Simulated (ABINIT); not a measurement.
An input for ABINIT 10.8.3 (CsSnBr3 (Pm-3m)):

```
acell 3*1.0 Angstrom
rprim 
  5.839005610000 0.000000000000 0.000000000000
  0.000000000000 5.839005610000 0.000000000000
  0.000000000000 0.000000000000 5.839005610000
ntypat 3
znucl 55 50 35
natom 5
typat 1 2 3 3 3
xred 
  0.000000000000 0.000000000000 0.000000000000
  0.500000000000 0.500000000000 0.500000000000
  0.500000000000 0.000000000000 0.500000000000
  0.500000000000 0.500000000000 0.000000000000
  0.000000000000 0.500000000000 0.500000000000
pp_dirpath "pseudos"
pseudos "Cs.upf, Sn.upf, Br.upf"
ecut 38
ngkpt 4 4 4
nshiftk 1
shiftk 0 0 0
kptopt 1
chksymbreak 0
nband 47
occopt 1
tolvrs 1e-08
nstep 60
prtwf 0
optforces 0
optstress 0
indata_prefix "in"
outdata_prefix "out"
tmpdata_prefix "tmp"
```

```sh
OMP_NUM_THREADS=1 mpirun -n 4 abinit run.abi > log
```

**Question.** How long will it take on 4 MPI ranks of Intel Xeon Platinum 8259CL at 2.50GHz (Skylake/Cascade Lake), shared host, and how much memory?

It took 3 min; on shared hardware allow 91 s to 6 min. Peak host memory was 0.63 GiB.

[Paths, hosts, dates, memory and timing lines, banners, echoed tables and standing remarks are left out of the program output.]

[Logs are printed without paths, hosts, clocks, repeated set-up lines and the standing remarks that a program may print on its own settings, such as how far it seeks lower states.]

[Runs of the session that timed out or met a known fault of the program may be left out.]

[Hosts, paths, dates, database ids (printed as entryN), source tags and the programs' standing remarks are cut or masked in the printed files.]

[G0W0 gaps are taken among the corrected bands and points alone; a level outside them can change the order at an edge.]

[Where the unnamed code stands beside ABINIT at settings called matched, ABINIT's density can come from a denser mesh and the files from another edition; pairs whose starting gaps differed by over 0.03 eV were left out, so agreement reads better than it is.]
